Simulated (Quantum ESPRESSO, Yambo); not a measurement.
NaCl (Fm-3m), treated twice.

The database entry behind the starting cell differs from later determinations by our own check (an axis about 0.4 % short against later determinations), so it need not match the best structure at ambient conditions.

```
Na Cl
1.0
     0.00000    2.81000    2.81000
     2.81000    0.00000    2.81000
     2.81000    2.81000    0.00000
Na Cl
1 1
Direct
  0.00000 0.00000 0.00000
  0.50000 0.50000 0.50000
```

The cell and positions come from the Crystallography Open Database and are kept as given unless a step says otherwise.

The first (Yambo, G0W0 on PBE, norm-conserving files, 4×4×4 mesh, 221 bands, screening to 231.3 eV, Godby-Needs plasmon pole) moved the gap on the mesh from 5.15 eV to 8.15 eV.

Question: What gap does the second give (Yambo, one-shot Hartree-Fock on PBE, norm-conserving files, 4×4×4 mesh, 221 bands, static)?

13.52 eV, that is +5.38 eV from the first. Without screening, exchange opens the gap far too much.

The 4×4×4 mesh is coarse for this cell, which bears on the long-range parts of exchange and screening.

Wall times in the study that this comes from, which may hold more runs than are used here (NaCl, 2 atoms, cutoff 76 Ry), all on 4 MPI ranks of Arm Neoverse V2, shared host:

| program | run | level | k-mesh | bands | screening cutoff | frequencies | wall time |
| --- | --- | --- | --- | --- | --- | --- | --- |
| Quantum ESPRESSO's pw.x | SCF | PBE | 6×6×6 | – | – | – | 3.4 s |
| Quantum ESPRESSO's pw.x | states at fixed density | PBE | 4×4×4 | 531 | – | – | 62 s |

Each time is that of one step. Some steps read the files of earlier runs, which need not all be listed here.

[Paths, hosts, dates, memory and timing lines, banners, echoed tables and standing remarks are left out of the program output.]

[Logs are printed without paths, hosts, clocks, repeated set-up lines and the standing remarks that a program may print on its own settings, such as how far it seeks lower states.]

[Runs of the session that timed out or met a known fault of the program may be left out.]

[Hosts, paths, dates, database ids (printed as entryN), source tags and the programs' standing remarks are cut or masked in the printed files.]

[This study's Quantum ESPRESSO runs used version 7.5.]
